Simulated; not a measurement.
# V_B (−3) in a 54-atom cell of BP (F-43m), part 2 of 2

How does the lattice of BP (F-43m) respond to V_B at charge −3, and which states lie at the filling edge? The model is a cell of 54 host atoms with 1 B taken out.

Plane-wave PAW DFT, r2SCAN; relaxation and single points of a defect supercell at fixed charge in a uniform background.

So far: The structure; Geometry, r2SCAN.

## 3. Levels and charges at this geometry

Level of this step: plane-wave PAW DFT, r2SCAN; single point of a charged defect supercell on the structure relaxed with r2SCAN; PAW set soft_1.

This run also reports how far each state near the gap is spread, and the spin density at the nuclei.

qm3_M2.point/input.yaml

```yaml
crystal:
  checkpoint: "../qm3_M2.relax.run"
  host: checkpoint
total_charge: -3
basis:
  ecutwfc: 500
  xc_grid: 2
hamiltonian:
  xc: r2scan
  pseudopotentials: { kind: paw, paw: { folder: soft_1 } }
kpoints:
  mp_grid: { grid: [2, 2, 2], shift: [0.5, 0.5, 0.5] }
magnetization:
  spin_polarized: true
  initial_magnetization: 2
  spin_locking: { lock_magnetization: hard }
scf:
  occupations: { method: fixed }
  max_iter: 80
output:
  forces: true
  eigenvalues: true
  charged_corrections:
    epsilon: 9.31
    static_epsilon: 9.42
    defect_position: [0.666667, 0.333333, 0.666667]
  eigenstates: { localisation: true }
  populations: true
  efg: {}
checkpoint:
  read: "../qm3_M2.relax.run"
  write: "../qm3_M2.point.run"
  compress: false
  write_wavefunctions: false
  write_every: 100000
```

The run is started by

```bash
$ dft run input.yaml --threads 4 --pin off --max-ram 7536MiB --backend cpu --events-out ev --progress --plain --runs-dir out
```

Numbers of over 12 decimals in the logs are rounded to 6 here.

Output:

```text
[...]
crystal.checkpoint: the structure is that of <dir>, a `relax` run, at its step 13: its result, under r2scan at a charge of -3 e; 53 atoms read, 0 with a starting moment; crystal.structure_sha256 for this input is
[...]
Crystal: 53 atoms, lattice volume = 630.129 Å³
Basis set: ecut = 500 eV, 16049 PW (Γ), exchange–correlation on 144×144×144 points (8 copies of the dense FFT grid, shifted against one another)
Bands: 162, of which v1, the nominal top of the filled ones, is band 108 counted from 1 (107 counted from 0)
Symmetry: 1 space group operations
[...]
k-points: 4 of 8 (time reversal used)
[...]
Stability of the state it starts from, as read at its close in the collinear treatment: not read, because the mixer in use, unlike msr1, does not test its closes by its own steps (another_mixer); its run was given moments
Starting moments: Σ|m| = 2 μB on 53 of 53 sites; this step starts from the density that it was given
[...]
SCF iter   1: F=—  HF=-24559.705284 eV  |F-HF|=—  |Δ(HF+E_count)|=         —  Δρ=1.96e-7 (↑1.93e-7 ↓1.96e-7)  dr2=8.23e-10  dr2_τ=3.15e-12  dr2_m=1.20e-11  M=2.000 μB ∫|m|=2.022 μB  β_m=1.20  ethr=1.21e-12  ⟨swp⟩=3.8  Hψ=3068  notcnv=0
[...]
SCF iter   2: F=-24559.705284 eV  HF=-24559.705284 eV  |F-HF|=1.82e-10  |Δ(HF+E_count)|=  1.64e-10  Δρ=1.49e-7 (↑1.49e-7 ↓1.49e-7)  dr2=5.47e-10  dr2_τ=1.71e-12  dr2_m=1.13e-12  M=2.000 μB ∫|m|=2.022 μB  ethr=1.00e-12  ⟨swp⟩=2.0  Hψ=1723  notcnv=0
SCF 1 converged in 2 iterations: F = -24559.705284 eV  dr2 = 5.47e-10
[...]
this state was not tested for a lower state beside it, because the mixer in use, unlike msr1, does not test its closes by its own steps (another_mixer; see scf.mixing.algorithm and scf.lower_state_search)
SCF converged after 2 iterations
Magnetization: 2.0000 μB (109.0000 up, 107.0000 down)
Absolute magnetization: 2.0236 μB (∫|ρ↑−ρ↓|, with the PAW one-centre terms)
[...]
Per-site moments (μB) at R_I (Å): [(0.00630757, 0.809844), (0.018873, 0.807685), (0.00812355, 0.810997), [... 50 left out ...]
Free energy (F): -24559.705284 eV
[...]
Internal energy: -24559.705284 eV  (E = F + TS)
E sigma→0 (E₀):  -24559.705284 eV
Fermi energy:    10.458180 (↑ 10.805700, ↓ 10.110661) eV
[...]
--- Forces (eV/Å), atoms counted from 1 ---
  atom   1  B      0.00339935     0.00072804    -0.00316040
  atom   2  P     -0.00001167     0.00005630     0.00142668
  [... 2 atoms left out ...]
  atom   5  B      0.00124788    -0.00255562    -0.00011249
  [... 3 atoms left out ...]
  atom   9  B      0.00022112     0.00134202    -0.00034044
  [... 12 atoms left out ...]
  atom  22  P     -0.00007536     0.00013314     0.00047350
  [... 1 atom left out ...]
  atom  24  P      0.00099991    -0.00163911     0.00118773
  atom  25  B     -0.00101810     0.00002164     0.00057787
  [... 2 atoms left out ...]
  atom  28  P      0.00094169    -0.00129104    -0.00070843
  [... 8 atoms left out ...]
  atom  37  B     -0.00118228     0.00191760    -0.00035210
  [... 2 atoms left out ...]
  atom  40  P     -0.00139728    -0.00097305     0.00156651
  atom  41  B     -0.00382376    -0.00058153     0.00281009
  [... 8 atoms left out ...]
  atom  50  B     -0.00026969     0.00228610    -0.00157667
  [... 3 atoms left out ...]
  max |Σ_I F_I| component: 2.86e-3 eV/Å
--- PAW observables at the nuclei: V_zz in 10²¹ V/m², potentials from the cell's mean, atoms counted from 1 ---
  [... 8 lines on atoms farther from the defect left out ...]
  atom   5  B  V_zz =    -0.287439   η = 0.3309   by run symmetry: allowed
            electrostatic potential = -325.726149 V   contact ρ = 485.225835 e/Å³   contact ρ_s (e/Å³): all electrons +0.140351, valence +0.143393
  [... 6 lines on atoms farther from the defect left out ...]
  atom   9  B  V_zz =    -0.288350   η = 0.3245   by run symmetry: allowed
[...]
atom  22  P  V_zz =    -8.649880   η = 0.0091   by run symmetry: allowed
[...]
atom  24  P  V_zz =    -3.798059   η = 0.2088   by run symmetry: allowed
[...]
atom  25  B  V_zz =    -0.288404   η = 0.1913   by run symmetry: allowed
[...]
atom  28  P  V_zz =    -3.830732   η = 0.2026   by run symmetry: allowed
[...]
atom  37  B  V_zz =    -0.239833   η = 0.3571   by run symmetry: allowed
[...]
atom  40  P  V_zz =    -5.593582   η = 0.0527   by run symmetry: allowed
[...]
atom  41  B  V_zz =    -0.404004   η = 0.4323   by run symmetry: allowed
[...]
atom  50  B  V_zz =    -0.237210   η = 0.3608   by run symmetry: allowed
[...]
--- Charged-cell corrections in eV (Makov–Payne, q = -3.000 e, ε = 9.310 of the electrons, 9.420 with the ions) ---
[...]
E_corr1          = +2.344829  (monopole, q²α_M/2εL)
  F Makov-Payne    = n/a  (the rows are of the electrons' constant alone; dft place-levels tells what screens the charge)
[...]
--- Band table (eV; the first three rows and the last of 8) ---
[...]
[... further k-points left out ...]
--- Löwdin populations: 53 sites ---
  site symbol       q [e]    m [muB]
     0      B      3.6700     0.0181
     1      P      4.3350     0.0398
  [... 2 atoms left out ...]
     4      B      3.6647     0.0315
  [... 3 atoms left out ...]
     8      B      3.6635     0.0298
  [... 12 atoms left out ...]
    21      P      4.7703     0.0129
  [... 1 atom left out ...]
    23      P      4.6418     0.2714
    24      B      3.6669     0.0232
  [... 2 atoms left out ...]
    27      P      4.6428     0.2696
  [... 8 atoms left out ...]
    36      B      3.6570     0.0365
  [... 2 atoms left out ...]
    39      P      4.6863     0.1892
    40      B      3.6659     0.0255
  [... 8 atoms left out ...]
    49      B      3.6580     0.0386
  [... 3 atoms left out ...]
  spilling = 0.009416 (of n_electrons = 216.000000)
```

It took 54 s on 4 threads of Arm Neoverse V1, shared host; peak memory 2.9 GiB; 3.5 min of CPU time.

States next to the filling edge at the first k-point, on the run's own zero (eigenstates.tsv). The participation number counts the atoms that a state is spread over, of 53; bands count from 0.

| spin | band | energy (eV) | occupation | participation | largest share on | share |
| --- | --- | --- | --- | --- | --- | --- |
| down | 101 | 7.773 | 1.00 | 41.5 | P22 | 0.05 |
| down | 102 | 7.814 | 1.00 | 46.9 | P47 | 0.03 |
| down | 103 | 8.480 | 1.00 | 44.6 | P40 | 0.04 |
| down | 104 | 8.485 | 1.00 | 44.9 | P24 | 0.03 |
| down | 105 | 9.480 | 1.00 | 6.5 | P22 | 0.36 |
| down | 106 | 10.111 | 1.00 | 8.2 | P40 | 0.31 |
| down | 107 | 10.212 | 0.00 | 8.7 | P24 | 0.23 |
| down | 108 | 10.900 | 0.00 | 51.1 | P40 | 0.03 |
| down | 109 | 10.917 | 0.00 | 50.5 | P24 | 0.03 |
| down | 110 | 10.938 | 0.00 | 49.7 | P14 | 0.03 |
| down | 111 | 11.192 | 0.00 | 47.2 | P51 | 0.03 |
| up | 103 | 8.402 | 1.00 | 41.9 | P24 | 0.05 |
| up | 104 | 8.412 | 1.00 | 42.3 | P40 | 0.05 |
| up | 105 | 9.370 | 1.00 | 6.3 | P22 | 0.37 |
| up | 106 | 9.723 | 1.00 | 9.2 | P24 | 0.22 |
| up | 107 | 9.768 | 1.00 | 8.3 | P40 | 0.31 |
| up | 108 | 10.806 | 1.00 | 51.3 | P49 | 0.03 |
| up | 109 | 10.834 | 0.00 | 51.1 | P8 | 0.03 |
| up | 110 | 10.872 | 0.00 | 49.7 | P14 | 0.03 |
| up | 111 | 11.114 | 0.00 | 47.0 | P6 | 0.03 |
| up | 112 | 11.133 | 0.00 | 47.0 | P36 | 0.03 |
| up | 113 | 11.239 | 0.00 | 44.3 | P14 | 0.04 |

Under r2SCAN at the first k-point of a 2×2×2 shifted mesh, the highest filled state is spin up, spread over 51 of 53 atoms, and the lowest empty one, 0.59 eV below it, is spin down, spread over 9 of 53 atoms.

Valence electrons by atom (Löwdin), nearest atoms first, with the excess over far atoms of the same element, which can also hold differences between inequivalent host sites (the log counts sites from 0):

| atom | distance from the centre (Å) | electrons | excess |
| --- | --- | --- | --- |
| P22 | 1.90 | 4.770 | 0.432 |
| P24 | 1.91 | 4.642 | 0.303 |
| P40 | 1.91 | 4.686 | 0.348 |
| P28 | 1.92 | 4.643 | 0.304 |
| B37 | 3.17 | 3.657 | -0.015 |
| B50 | 3.18 | 3.658 | -0.014 |
| B5 | 3.19 | 3.665 | -0.007 |
| B9 | 3.19 | 3.663 | -0.008 |

The largest moments in the atoms' spheres: P24 0.10, P28 0.10, P40 0.07, B50 0.03, B37 0.02, P32 0.02 μB.

Contact couplings A = (2/3) μ0 ge μB gN μN ρs / (2S h), for each element's most abundant magnetic isotope:

| atom | isotope | distance from the centre (Å) | contact spin density (e/Å³) | A (MHz) |
| --- | --- | --- | --- | --- |
| P24 | 31P | 1.91 | 1.83 | 246.2 |
| P28 | 31P | 1.92 | 1.82 | 244.8 |
| P40 | 31P | 1.91 | 1.14 | 153.5 |
| P4 | 31P | 4.94 | 0.372 | 49.9 |
| P32 | 31P | 4.94 | 0.286 | 38.3 |
| P49 | 31P | 5.89 | 0.261 | 35.0 |
| P20 | 31P | 4.94 | 0.260 | 34.9 |
| P34 | 31P | 4.94 | 0.252 | 33.9 |
| P6 | 31P | 3.75 | 0.210 | 28.2 |
| P16 | 31P | 4.94 | 0.198 | 26.6 |

## 4. A twin run

The first relaxation is repeated from another random start, with a change in its input.

qm3_M2.try0/input.yaml

```yaml
crystal:
  lattice:
    - [0.0, 6.80455623, 6.80455623]
    - [6.80455623, 0.0, 6.80455623]
    - [6.80455623, 6.80455623, 0.0]
  atoms:
    - { symbol: B, position: [0.0, 0.0, 0.0] }
    - { symbol: P, position: [0.25, 0.25, 0.25] }
[... 19 atom lines left out ...]
    - { symbol: P, position: [0.58333333, 0.25, 0.58333333] }
[... 1 atom line left out ...]
    - { symbol: P, position: [0.58333333, 0.25, 0.91666667] }
    - { symbol: B, position: [0.33333333, 0.33333333, 0.0] }
[... 2 atom lines left out ...]
    - { symbol: P, position: [0.58333333, 0.58333333, 0.58333333] }
    - { symbol: B, position: [0.33333333, 0.33333333, 0.66666667] }
[... 5 atom lines left out ...]
    - { symbol: B, position: [0.33333333, 0.66666667, 0.66666667] }
[... 1 atom line left out ...]
    - { symbol: B, position: [0.66666667, 0.0, 0.0] }
[... 2 atom lines left out ...]
    - { symbol: P, position: [0.91666667, 0.25, 0.58333333] }
    - { symbol: B, position: [0.66666667, 0.0, 0.66666667] }
[... 3 atom lines left out ...]
    - { symbol: B, position: [0.66666667, 0.33333333, 0.33333333] }
[... 4 atom lines left out ...]
    - { symbol: B, position: [0.66666667, 0.66666667, 0.33333333] }
[... 1 atom line left out ...]
    - { symbol: B, position: [0.66666667, 0.66666667, 0.66666667] }
    - { symbol: P, position: [0.91666667, 0.91666667, 0.91666667] }
  host:
    repeats: [3, 3, 3]
    atoms:
      - { symbol: B, position: [0.0, 0.0, 0.0] }
      - { symbol: P, position: [0.75, 0.75, 0.75] }
total_charge: -3
basis:
  ecutwfc: 500
  xc_grid: 2
hamiltonian:
  xc: r2scan
  pseudopotentials: { kind: paw, paw: { folder: soft_1 } }
kpoints:
  mp_grid: { grid: [2, 2, 2], shift: [0.5, 0.5, 0.5] }
magnetization:
  spin_polarized: true
  initial_magnetization: 2
  spin_locking: { lock_magnetization: hard }
scf:
  occupations: { method: fixed }
  max_iter: 80
output:
  forces: true
  charged_corrections:
    epsilon: 9.31
    static_epsilon: 9.42
    defect_position: [0.666667, 0.333333, 0.666667]
relax:
  f_tol: 0.02
  max_steps: 40
  random_displacement: { amplitude: 0.15, seed: 2654 }
```

Output:

```text
[...]
Crystal: 53 atoms, lattice volume = 630.129 Å³
Basis set: ecut = 500 eV, 16049 PW (Γ), exchange–correlation on 144×144×144 points (8 copies of the dense FFT grid, shifted against one another)
Bands: 162, of which v1, the nominal top of the filled ones, is band 108 counted from 1 (107 counted from 0)
Symmetry: 1 space group operations
k-points: 4 of 8 (time reversal used)
[...]
Starting moments: Σ|m| = 2 μB on 53 of 53 sites
[...]
SCF iter   1: F=—  HF=-24557.230901 eV  |F-HF|=—  |Δ(HF+E_count)|=         —  Δρ=4.25e-2 (↑4.21e-2 ↓4.25e-2)  dr2=4.96e1  dr2_τ=1.51e0  dr2_m=2.96e-2  M=2.000 μB ∫|m|=2.000 μB  β_m=1.20  ethr=3.10e-3  ⟨swp⟩=7.0  Hψ=5205  notcnv=0  defer=400
[...]
SCF iter  12: F=-24547.526232 eV  HF=-24547.526233 eV  |F-HF|=3.67e-7  |Δ(HF+E_count)|=   1.73e-6  Δρ=7.25e-6 (↑6.89e-6 ↓7.25e-6)  dr2=1.08e-6  dr2_τ=2.08e-8  dr2_m=1.94e-8  M=2.000 μB ∫|m|=2.031 μB  ethr=2.12e-9  ⟨swp⟩=4.0  Hψ=2978  notcnv=0
SCF 1 converged in 12 iterations: F = -24547.526232 eV  dr2 = 1.08e-6
[...]
relax step   1: F+E_penalty+E_count = -24547.52623249 eV  Δ(F+E_penalty+E_count) = +0.000e0 eV  max|allowed force component| = 5.194e0 eV/Å  Δτ_max = 0.0000 Å  (12 SCF iters, dr2 threshold 1.00e-5 eV, accepted)
[...]
relax step   2: F+E_penalty+E_count = -24556.67941822 eV  Δ(F+E_penalty+E_count) = -9.153e0 eV  max|allowed force component| = 2.702e0 eV/Å  Δτ_max = 0.1906 Å  (12 SCF iters, dr2 threshold 1.00e-4 eV, accepted)
[...]
relax step   5: F+E_penalty+E_count = -24559.70475285 eV  Δ(F+E_penalty+E_count) = -8.834e-3 eV  max|allowed force component| = 2.945e-2 eV/Å  Δτ_max = 0.0179 Å  (12 SCF iters, accepted)
[...]
relax step   8: F+E_penalty+E_count = -24559.70525146 eV  Δ(F+E_penalty+E_count) = -7.643e-5 eV  max|allowed force component| = 6.618e-3 eV/Å  Δτ_max = 0.0023 Å  (10 SCF iters, accepted)
NSCF: frozen V_eff on 4 k-points
[...]
SCF 9 converged in 2 iterations: F = -24559.705251 eV  dr2 = 1.67e-9
[...]
SCF converged after 2 iterations
[...]
Magnetization: 2.0000 μB (109.0000 up, 107.0000 down)
Absolute magnetization: 2.0237 μB (∫|ρ↑−ρ↓|, with the PAW one-centre terms)
[...]
Per-site moments (μB) at R_I (Å): [(0.00628592, 0.809840), (0.018798, 0.807635), (0.00678059, 0.810243), [... 50 left out ...]
Free energy (F): -24559.705251 eV
[...]
Internal energy: -24559.705251 eV  (E = F + TS)
E sigma→0 (E₀):  -24559.705251 eV
Fermi energy:    10.456901 (↑ 10.804776, ↓ 10.109026) eV
[...]
--- Forces (eV/Å), atoms counted from 1 ---
  atom   1  B     -0.00261558     0.00050257     0.00175955
  atom   2  P      0.00256515    -0.00157663    -0.00078923
  [... 19 atoms left out ...]
  atom  22  P      0.00061793    -0.00059750     0.00282971
  [... 1 atom left out ...]
  atom  24  P      0.00114812     0.00171483     0.00147099
  atom  25  B      0.00020455    -0.00006657     0.00076233
  [... 2 atoms left out ...]
  atom  28  P      0.00550949    -0.00663619    -0.00210992
  atom  29  B      0.00085704    -0.00221611     0.00176758
  [... 5 atoms left out ...]
  atom  35  B     -0.00089214     0.00202313     0.00345350
  [... 4 atoms left out ...]
  atom  40  P     -0.00307972     0.00642715    -0.00385105
  atom  41  B     -0.00111140    -0.00087902    -0.00174062
  [... 3 atoms left out ...]
  atom  45  B     -0.00009951     0.00009709    -0.00050750
  [... 6 atoms left out ...]
  atom  52  B     -0.00329635     0.00029988    -0.00025974
  [... 1 atom left out ...]
  max |Σ_I F_I| component: 1.07e-2 eV/Å
--- Charged-cell corrections in eV (Makov–Payne, q = -3.000 e, ε = 9.420) ---
[...]
E_corr1          = +2.317447  (monopole, q²α_M/2εL)
[...]
--- Band table (eV; the first three rows and the last of 8) ---
[...]
[... further k-points left out ...]
--- Relaxed structure (8 steps of the walk, 7 accepted, 0 SCFs on fresh bases) ---
  F+E_penalty+E_count = -24559.70525146 eV   max|allowed force component| = 6.618e-3 eV/Å
  atoms:
    - { symbol: B, position: [0.000844, 0.002112, -0.001460] }
    - { symbol: P, position: [0.250762, 0.251526, 0.248187] }
    [... 19 atoms left out ...]
    - { symbol: P, position: [0.586646, 0.253153, 0.585857] }
    [... 1 atom left out ...]
    - { symbol: P, position: [0.586673, 0.253244, 0.909445] }
    - { symbol: B, position: [0.337269, 0.332751, -0.000971] }
    [... 2 atoms left out ...]
    - { symbol: P, position: [0.590790, 0.577459, 0.583635] }
    - { symbol: B, position: [0.337811, 0.331701, 0.663483] }
    [... 5 atoms left out ...]
    - { symbol: B, position: [0.339201, 0.665667, 0.664466] }
    [... 4 atoms left out ...]
    - { symbol: P, position: [0.910972, 0.257371, 0.583503] }
    - { symbol: B, position: [0.665196, 0.004355, 0.663462] }
    [... 3 atoms left out ...]
    - { symbol: B, position: [0.665483, 0.332032, 0.335905] }
    [... 6 atoms left out ...]
    - { symbol: B, position: [0.667212, 0.668947, 0.663756] }
    [... 1 atom left out ...]
```

Elapsed: 10 min, on 4 threads; peak memory 2.9 GiB; 39 min of CPU time.

The change under test: another random start. Keys that steer the run, such as step limits, occupations and the start, can differ too, as the input shows.

The steps of the relaxation:

| step | energy less that of the first step (eV) | largest force component (eV/Å) |
| --- | --- | --- |
| 1 | 0.0000 | 5.1939 |
| 2 | -9.1532 | 2.7024 |
| 3 | -12.1697 | 0.1527 |
| 4 | -12.1548 | 0.3271 |
| 5 | -12.1785 | 0.0294 |
| 6 | -12.1788 | 0.0128 |
| 7 | -12.1789 | 0.0078 |
| 8 | -12.1790 | 0.0066 |

Relaxation step 4 was tried and not accepted.

The atoms that moved most (Å, from the sites as typed, ahead of the random displacement, the mean shift of all atoms taken out):

| atom | dx | dy | dz | length |
| --- | --- | --- | --- | --- |
| P28 | -0.038 | 0.052 | -0.007 | 0.065 |
| P40 | 0.051 | -0.039 | -0.007 | 0.064 |
| P22 | 0.038 | 0.039 | 0.026 | 0.060 |
| P24 | -0.027 | -0.027 | 0.027 | 0.047 |
| B45 | 0.008 | 0.008 | -0.035 | 0.037 |
| B5 | 0.024 | -0.022 | 0.015 | 0.036 |
| B35 | -0.022 | 0.024 | 0.015 | 0.036 |
| B29 | -0.033 | 0.008 | 0.001 | 0.034 |

With the change (another random start) the relaxation ends 0.000 eV above the first, level with it.

From the caveats of place-levels on the r2SCAN run of this state at a 2×2×2 shifted mesh, each cut to its opening words:

- charge −3 (2 μB): it parts from the run at its places by a charge that spreads by about 1.8 Å along one vector (1.4 Å or more is wide), by its potential at epsilon 9.31, taken [...]
- charge −3 (2 μB): its alignment with the host at atomic sites is doubtful: the mean over the far sites moves by +0.1255 eV from their farther parts to their nearer, more than [...]
- charge −3 (2 μB): its moments are held at its close (magnetization.spin_locking), by a field of 0.406 eV a Bohr magneton, and its energy and levels are of the state that this [...]
- charge −3 (2 μB): filled levels lie above empty ones at the fixed electron count
- charge −3 (2 μB): flagged: stability check not made

The relaxation ends 230 meV an atom lower than the displaced start, with a largest force component of 0.0066 eV/Å.

## 5. What came out

| Property | Result |
| --- | --- |
| charge | −3 |
| total moment | 2.00 μB, locked in the input |
| energy over the lowest state of this charge, uncorrected | 0.78 eV |
| energy gained in the first finished relaxation of this state as set up | 1.61 eV, from the randomly displaced start |
| largest displacement from the ideal sites | 0.06 Å |
| atoms nearest to the centre | P 1.90, P 1.91, P 1.91, P 1.92, B 3.17, B 3.18, B 3.19, B 3.19, B 3.20, B 3.20, B 3.20, B 3.20, B 3.20, B 3.20 Å |
| highest filled state at the first k-point | spin up, spread over 51 of 53 atoms |
| lowest empty state at the first k-point | 0.59 eV below it, spin down, spread over 9 of 53 atoms |

What this shows: At charge −3 the cell relaxes by 1.61 eV from its start (a figure that depends in part on that start) in its first finished relaxation; after the last one (r2SCAN) atoms stand up to 0.06 Å from the ideal sites; at the first k-point the highest filled state is spread over 51 of 53 atoms and the lowest empty one lies 0.59 eV below it. place-levels (r2SCAN) holds charge −3 at 0 μB (lowest) and 2 μB (0.66 eV over the lowest), and puts (−1/−3) at 1.44 eV (with band filling) above the valence top, with a gap of 1.41 eV. Another run of this charge, with another spin or start, lies 0.78 eV lower under r2SCAN at a 2×2×2 shifted mesh, so this is not the ground state. The energy fell by 1.607 eV from the randomly displaced start; against the sites as typed, P24 ends farthest off, by 0.06 Å, once the mean shift is taken out. Under r2SCAN the spin or a carrier reads as spread out; as far as it is, those hyperfine couplings shrink as the cell grows and aren't those of a centre alone. With the change (another random start) the relaxation ends 0.000 eV above the first, level with it. Limits: r2SCAN makes the gap too small and tends to spread out bound carriers.

[Logs are printed without paths, hosts, clocks, repeated set-up lines and the standing remarks that a program may print on its own settings, such as how far it seeks lower states.]

[Hosts, paths, dates, database ids (printed as entryN), source tags and the programs' standing remarks are cut or masked in the printed files.]

[A defect's name tells the site on which it was built; relaxed atoms can leave that site.]

[For some hosts the program warned that the k-mesh of the response run may be too coarse for force constants and the static dielectric constant; such warnings are not shown here.]
